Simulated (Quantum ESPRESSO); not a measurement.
# BaTe: deformation potentials from strained cells, part 2 of 3

Aim: how do the band edges of BaTe move and split under small strains? The cell was relaxed beforehand at this level; its volume lies 9.4 % under that of the starting entry.

Quantum ESPRESSO 7.5; DFT LDA, scalar-relativistic, plane waves, GBRV ultrasoft pseudopotentials.

So far. Step 6 (Ground state of the strained cell: uniform, -1 %): The run ends at a pressure of 1.28 GPa. Step 8 (Ground state of the strained cell: along z, +1 %): The run ends at a pressure of -0.41 GPa.

## (9) Strained cell: along z, +1 %

File bands.in:

```
 &control
  verbosity = 'high'
    calculation='bands',
    prefix='x',
    outdir='./tmp',
    pseudo_dir='./pseudo',
 /
 &system
  nbnd = 15
    ibrav=0,
    nat=2,
    ntyp=2,
    ecutwfc=40.0,
    ecutrho=240.0,
    occupations='fixed',
 /
 &electrons
  diago_full_acc = .true.
  diago_thr_init = 1.0d-9
    conv_thr=1.0d-10,
    mixing_beta=0.7,
    electron_maxstep=100,
 /
ATOMIC_SPECIES
 Ba    137.3270  Ba.upf
 Te    127.6000  Te.upf
CELL_PARAMETERS angstrom
     4.123972873    0.000000000    0.000000000
     0.000000000    4.123972873    0.000000000
     0.000000000    0.000000000    4.165212602
ATOMIC_POSITIONS crystal
 Ba     0.000000000   0.000000000   0.000000000
 Te     0.500000000   0.500000000   0.500000000
K_POINTS crystal
 7
   0.000000000  0.000000000  0.000000000 1
   0.000000000  0.500000000  0.500000000 1
   0.500000000  0.000000000  0.500000000 1
   0.500000000  0.500000000  0.000000000 1
   0.000000000  0.500000000  0.500000000 1
   0.500000000  0.000000000  0.500000000 1
   0.500000000  0.500000000  0.000000000 1
```

Command:

```sh
> OMP_NUM_THREADS=1 mpirun -n 4 pw.x -nk 4 -in bands.in > bands.out
```

The log of the run:

```text
[banner, memory and clock lines left out]
Program PWSCF v.7.5

     Atomic positions and unit cell read from directory:
     ./tmp/x.save/

     Message from routine setup:
     using ibrav=0 with symmetry is DISCOURAGED, use correct ibrav instead

     G-vector sticks info

     bravais-lattice index     =            0
     lattice parameter (alat)  =       7.7932  a.u.
     unit-cell volume          =     478.0413 (a.u.)^3
     number of atoms/cell      =            2
     number of atomic types    =            2
     number of electrons       =        16.00
[...]
-19.8524  -5.3932  -5.3581  -4.7642  -2.1044   5.8364   5.8748   7.9924
     8.7679  10.6117  10.8923  10.9390  14.4846  14.4912  14.6471

          k = 0.5000 0.5000 0.0000 (  2048 PWs)   bands (ev):

   -19.8483  -5.3854  -5.3854  -4.7705  -2.0789   5.8529   5.8529   7.9100
     8.8069  10.4958  10.8194  10.8194  14.4973  14.4973  14.7337

     [... levels at further points cut ...]
          k = 0.5000 0.5000 0.0000 (  2048 PWs)   bands (ev):

   -19.8483  -5.3854  -5.3854  -4.7705  -2.0789   5.8529   5.8529   7.9100
     8.8069  10.4958  10.8194  10.8194  14.4973  14.4973  14.7337

     XML data file, pseudopotentials, collected wavefunctions
```

Wall time 1.5 s (4 MPI ranks of Arm Neoverse V2, shared host); peak memory 0.22 GiB.

From the highest filled level of the list; bands 1 to 8 are filled. Levels at the listed points:

```
 k1   k2   k3  band 6 (eV)  band 7 (eV)  band 8 (eV)  band 9 (eV)  band 10 (eV)  band 11 (eV)
  0    0    0      -0.4271      -0.3363      -0.3363       0.4812        0.4945         2.672
  0  0.5  0.5       -2.156       -2.118            0       0.7755         2.619           2.9
0.5    0  0.5       -2.156       -2.118            0       0.7755         2.619           2.9
0.5  0.5    0       -2.139       -2.139      -0.0824       0.8145         2.503         2.827
  0  0.5  0.5       -2.156       -2.118            0       0.7755         2.619           2.9
0.5    0  0.5       -2.156       -2.118            0       0.7755         2.619           2.9
0.5  0.5    0       -2.139       -2.139      -0.0824       0.8145         2.503         2.827
```

## (10) Ground state of the strained cell: along z, -1 %

The same strain reversed: the difference of the two runs gives the linear term.

The cell differs from the one that the last finished run ended in (c 4.165 → 4.083 Å).

File scf.in:

```
 &control
    calculation='scf',
    prefix='x',
    outdir='./tmp',
    pseudo_dir='./pseudo',
    tprnfor=.true.,
    tstress=.true.,
 /
 &system
    ibrav=0,
    nat=2,
    ntyp=2,
    ecutwfc=40.0,
    ecutrho=240.0,
    occupations='fixed',
    nbnd=10,
 /
 &electrons
    conv_thr=1.0d-10,
    mixing_beta=0.7,
    electron_maxstep=100,
 /
ATOMIC_SPECIES
 Ba    137.3270  Ba.upf
 Te    127.6000  Te.upf
CELL_PARAMETERS angstrom
     4.123972873    0.000000000    0.000000000
     0.000000000    4.123972873    0.000000000
     0.000000000    0.000000000    4.082733144
ATOMIC_POSITIONS crystal
 Ba     0.000000000   0.000000000   0.000000000
 Te     0.500000000   0.500000000   0.500000000
K_POINTS automatic
 6 6 6 0 0 0
```

Command:

```sh
> OMP_NUM_THREADS=1 mpirun -n 4 pw.x -nk 4 -in scf.in > scf.out
```

The log of the run:

```text
[banner, memory and clock lines left out]
Program PWSCF v.7.5

     Message from routine setup:
     using ibrav=0 with symmetry is DISCOURAGED, use correct ibrav instead

     G-vector sticks info

     bravais-lattice index     =            0
     lattice parameter (alat)  =       7.7932  a.u.
     unit-cell volume          =     468.5751 (a.u.)^3
     number of atoms/cell      =            2
     number of atomic types    =            2
     number of electrons       =        16.00
[...]
Total force =     0.000000     Total SCF correction =     0.000000

     Computing stress (Cartesian axis) and pressure

     negative rho (up, down):  8.895E-02 0.000E+00
          total   stress  (Ry/bohr**3)                   (kbar)     P=        3.93
   0.00000869   0.00000000   0.00000000            1.28        0.00        0.00
   0.00000000   0.00000869   0.00000000            0.00        1.28        0.00
   0.00000000   0.00000000   0.00006287            0.00        0.00        9.25

     XML data file, charge density, pseudopotentials, collected wavefunctions
[key lines of the parts left out:]
!    total energy              =     -97.13738703 Ry
convergence has been achieved in  11 iterations
```

Run time: 5.3 s. Hardware: 4 MPI ranks; peak memory 0.22 GiB.

The run ends at a pressure of 0.39 GPa.

## (11) Strained cell: along z, -1 %

bands.in: that of step 9 with these lines changed.

```diff
@@ -29,3 +29,3 @@
      0.000000000    4.123972873    0.000000000
-     0.000000000    0.000000000    4.165212602
+     0.000000000    0.000000000    4.082733144
 ATOMIC_POSITIONS crystal
```

Command:

```sh
> OMP_NUM_THREADS=1 mpirun -n 4 pw.x -nk 4 -in bands.in > bands.out
```

The log of the run:

```text
[banner, memory and clock lines left out]
Program PWSCF v.7.5

     Atomic positions and unit cell read from directory:
     ./tmp/x.save/

     Message from routine setup:
     using ibrav=0 with symmetry is DISCOURAGED, use correct ibrav instead

     G-vector sticks info

     bravais-lattice index     =            0
     lattice parameter (alat)  =       7.7932  a.u.
     unit-cell volume          =     468.5751 (a.u.)^3
     number of atoms/cell      =            2
     number of atomic types    =            2
     number of electrons       =        16.00
[...]
-19.5744  -5.1626  -5.1251  -4.4880  -1.8951   6.0485   6.0895   8.1765
     9.0147  10.8031  11.0637  11.1115  14.7606  14.7700  15.0471

          k = 0.5000 0.5000 0.0000 (  2008 PWs)   bands (ev):

   -19.5791  -5.1338  -5.1338  -4.4804  -1.9224   6.0730   6.0730   8.2623
     8.9768  10.9239  11.1882  11.1882  14.7533  14.7533  14.9779

     [... levels at further points cut ...]
          k = 0.5000 0.5000 0.0000 (  2008 PWs)   bands (ev):

   -19.5791  -5.1338  -5.1338  -4.4804  -1.9224   6.0730   6.0730   8.2623
     8.9768  10.9239  11.1882  11.1882  14.7533  14.7533  14.9779

     XML data file, pseudopotentials, collected wavefunctions
```

Elapsed: 1.5 s, on 4 MPI ranks; peak memory 0.22 GiB.

From the highest filled level of the list; bands 1 to 8 are filled. Levels at the listed points:

```
 k1   k2   k3  band 6 (eV)  band 7 (eV)  band 8 (eV)  band 9 (eV)  band 10 (eV)  band 11 (eV)
  0    0    0      -0.4231      -0.4231      -0.3288       0.3983        0.4111         2.773
  0  0.5  0.5       -2.214       -2.173      -0.0858       0.7524         2.541         2.801
0.5    0  0.5       -2.214       -2.173      -0.0858       0.7524         2.541         2.801
0.5  0.5    0       -2.189       -2.189            0       0.7145         2.662         2.926
  0  0.5  0.5       -2.214       -2.173      -0.0858       0.7524         2.541         2.801
0.5    0  0.5       -2.214       -2.173      -0.0858       0.7524         2.541         2.801
0.5  0.5    0       -2.189       -2.189            0       0.7145         2.662         2.926
```

## (12) Ground state of the strained cell: shear along [111], +1 %

A shear along [111] gives the trigonal potential and C44.

The cell differs from the one that the last finished run ended in (c 4.083 → 4.124 Å, α 90.0 → 88.8°, β 90.0 → 88.8°, γ 90.0 → 88.8°).

scf.in: that of step 10 with these lines changed.

```diff
@@ -26,5 +26,5 @@
 CELL_PARAMETERS angstrom
-     4.123972873    0.000000000    0.000000000
-     0.000000000    4.123972873    0.000000000
-     0.000000000    0.000000000    4.082733144
+     4.123972873    0.041239729    0.041239729
+     0.041239729    4.123972873    0.041239729
+     0.041239729    0.041239729    4.123972873
 ATOMIC_POSITIONS crystal
```

Command:

```sh
> OMP_NUM_THREADS=1 mpirun -n 4 pw.x -nk 4 -in scf.in > scf.out
```

The log of the run:

```text
[banner, memory and clock lines left out]
Program PWSCF v.7.5

     Message from routine setup:
     using ibrav=0 with symmetry is DISCOURAGED, use correct ibrav instead

     G-vector sticks info

     bravais-lattice index     =            0
     lattice parameter (alat)  =       7.7940  a.u.
     unit-cell volume          =     473.1671 (a.u.)^3
     number of atoms/cell      =            2
     number of atomic types    =            2
     number of electrons       =        16.00
[...]
Total force =     0.000000     Total SCF correction =     0.000000

     Computing stress (Cartesian axis) and pressure

     negative rho (up, down):  8.890E-02 0.000E+00
          total   stress  (Ry/bohr**3)                   (kbar)     P=        0.42
   0.00000284  -0.00001301  -0.00001301            0.42       -1.91       -1.91
  -0.00001301   0.00000284  -0.00001301           -1.91        0.42       -1.91
  -0.00001301  -0.00001301   0.00000284           -1.91       -1.91        0.42

     XML data file, charge density, pseudopotentials, collected wavefunctions
[key lines of the parts left out:]
!    total energy              =     -97.13735709 Ry
convergence has been achieved in  11 iterations
```

Elapsed: 5 s, on 4 MPI ranks; peak memory 0.22 GiB; 19 s of CPU time.

The run ends at a pressure of 0.04 GPa.

## (13) Strained cell: shear along [111], +1 %

bands.in: that of step 11 with these lines changed.

```diff
@@ -27,5 +27,5 @@
 CELL_PARAMETERS angstrom
-     4.123972873    0.000000000    0.000000000
-     0.000000000    4.123972873    0.000000000
-     0.000000000    0.000000000    4.082733144
+     4.123972873    0.041239729    0.041239729
+     0.041239729    4.123972873    0.041239729
+     0.041239729    0.041239729    4.123972873
 ATOMIC_POSITIONS crystal
```

Command:

```sh
> OMP_NUM_THREADS=1 mpirun -n 4 pw.x -nk 4 -in bands.in > bands.out
```

The log of the run:

```text
[banner, memory and clock lines left out]
Program PWSCF v.7.5

     Atomic positions and unit cell read from directory:
     ./tmp/x.save/

     Message from routine setup:
     using ibrav=0 with symmetry is DISCOURAGED, use correct ibrav instead

     G-vector sticks info

     bravais-lattice index     =            0
     lattice parameter (alat)  =       7.7940  a.u.
     unit-cell volume          =     473.1671 (a.u.)^3
     number of atoms/cell      =            2
     number of atomic types    =            2
     number of electrons       =        16.00
[...]
-19.7069  -5.2600  -5.2479  -4.6212  -2.0025   5.9254   6.0069   8.0830
     8.8898  10.6728  11.0158  11.0513  14.6176  14.6451  14.8565

          k = 0.4952 0.4952-0.0099 (  2030 PWs)   bands (ev):

   -19.7069  -5.2600  -5.2479  -4.6212  -2.0025   5.9254   6.0069   8.0830
     8.8898  10.6728  11.0158  11.0513  14.6176  14.6451  14.8565

     [... levels at further points cut ...]
          k = 0.4952 0.4952-0.0099 (  2030 PWs)   bands (ev):

   -19.7069  -5.2600  -5.2479  -4.6212  -2.0025   5.9254   6.0069   8.0830
     8.8898  10.6728  11.0158  11.0513  14.6176  14.6451  14.8565

     XML data file, pseudopotentials, collected wavefunctions
```

The job ended after 1.5 s (4 MPI ranks; peak memory 0.22 GiB; 5.5 s of CPU time).

From the highest filled level of the list; bands 1 to 8 are filled. Levels at the listed points:

```
 k1   k2   k3  band 6 (eV)  band 7 (eV)  band 8 (eV)  band 9 (eV)  band 10 (eV)  band 11 (eV)
  0    0    0      -0.3384      -0.3384      -0.3276       0.4962        0.4962         2.755
  0  0.5  0.5       -2.158       -2.076            0       0.8067          2.59         2.933
0.5    0  0.5       -2.158       -2.076            0       0.8067          2.59         2.933
0.5  0.5    0       -2.158       -2.076            0       0.8067          2.59         2.933
  0  0.5  0.5       -2.158       -2.076            0       0.8067          2.59         2.933
0.5    0  0.5       -2.158       -2.076            0       0.8067          2.59         2.933
0.5  0.5    0       -2.158       -2.076            0       0.8067          2.59         2.933
```

## (14) Ground state of the strained cell: shear along [111], -1 %

The opposite sign, so that central differences cancel the even orders.

The cell differs from the one that the last finished run ended in (α 88.8 → 91.1°, β 88.8 → 91.1°, γ 88.8 → 91.1°).

scf.in: that of step 12 with these lines changed.

```diff
@@ -26,5 +26,5 @@
 CELL_PARAMETERS angstrom
-     4.123972873    0.041239729    0.041239729
-     0.041239729    4.123972873    0.041239729
-     0.041239729    0.041239729    4.123972873
+     4.123972873   -0.041239729   -0.041239729
+    -0.041239729    4.123972873   -0.041239729
+    -0.041239729   -0.041239729    4.123972873
 ATOMIC_POSITIONS crystal
```

Command:

```sh
> OMP_NUM_THREADS=1 mpirun -n 4 pw.x -nk 4 -in scf.in > scf.out
```

The log of the run:

```text
[banner, memory and clock lines left out]
Program PWSCF v.7.5

     Message from routine setup:
     using ibrav=0 with symmetry is DISCOURAGED, use correct ibrav instead

     G-vector sticks info

     bravais-lattice index     =            0
     lattice parameter (alat)  =       7.7940  a.u.
     unit-cell volume          =     473.1652 (a.u.)^3
     number of atoms/cell      =            2
     number of atomic types    =            2
     number of electrons       =        16.00
[...]
Total force =     0.000000     Total SCF correction =     0.000000

     Computing stress (Cartesian axis) and pressure

     negative rho (up, down):  8.890E-02 0.000E+00
          total   stress  (Ry/bohr**3)                   (kbar)     P=        0.49
   0.00000333   0.00001978   0.00001978            0.49        2.91        2.91
   0.00001978   0.00000333   0.00001978            2.91        0.49        2.91
   0.00001978   0.00001978   0.00000333            2.91        2.91        0.49

     XML data file, charge density, pseudopotentials, collected wavefunctions
[key lines of the parts left out:]
!    total energy              =     -97.13729138 Ry
convergence has been achieved in  11 iterations
```

Wall time 4.9 s (4 MPI ranks); peak memory 0.22 GiB; 19 s of CPU time.

The run ends at a pressure of 0.05 GPa.

(Continued in part 3 of 3.)

[Launcher and loader lines and one remark on files are left out of these logs.]

[Logs are printed without paths, hosts, clocks, repeated set-up lines and the standing remarks that a program may print on its own settings, such as how far it seeks lower states.]

[Hosts, paths, dates, database ids (printed as entryN), source tags and the programs' standing remarks are cut or masked in the printed files.]
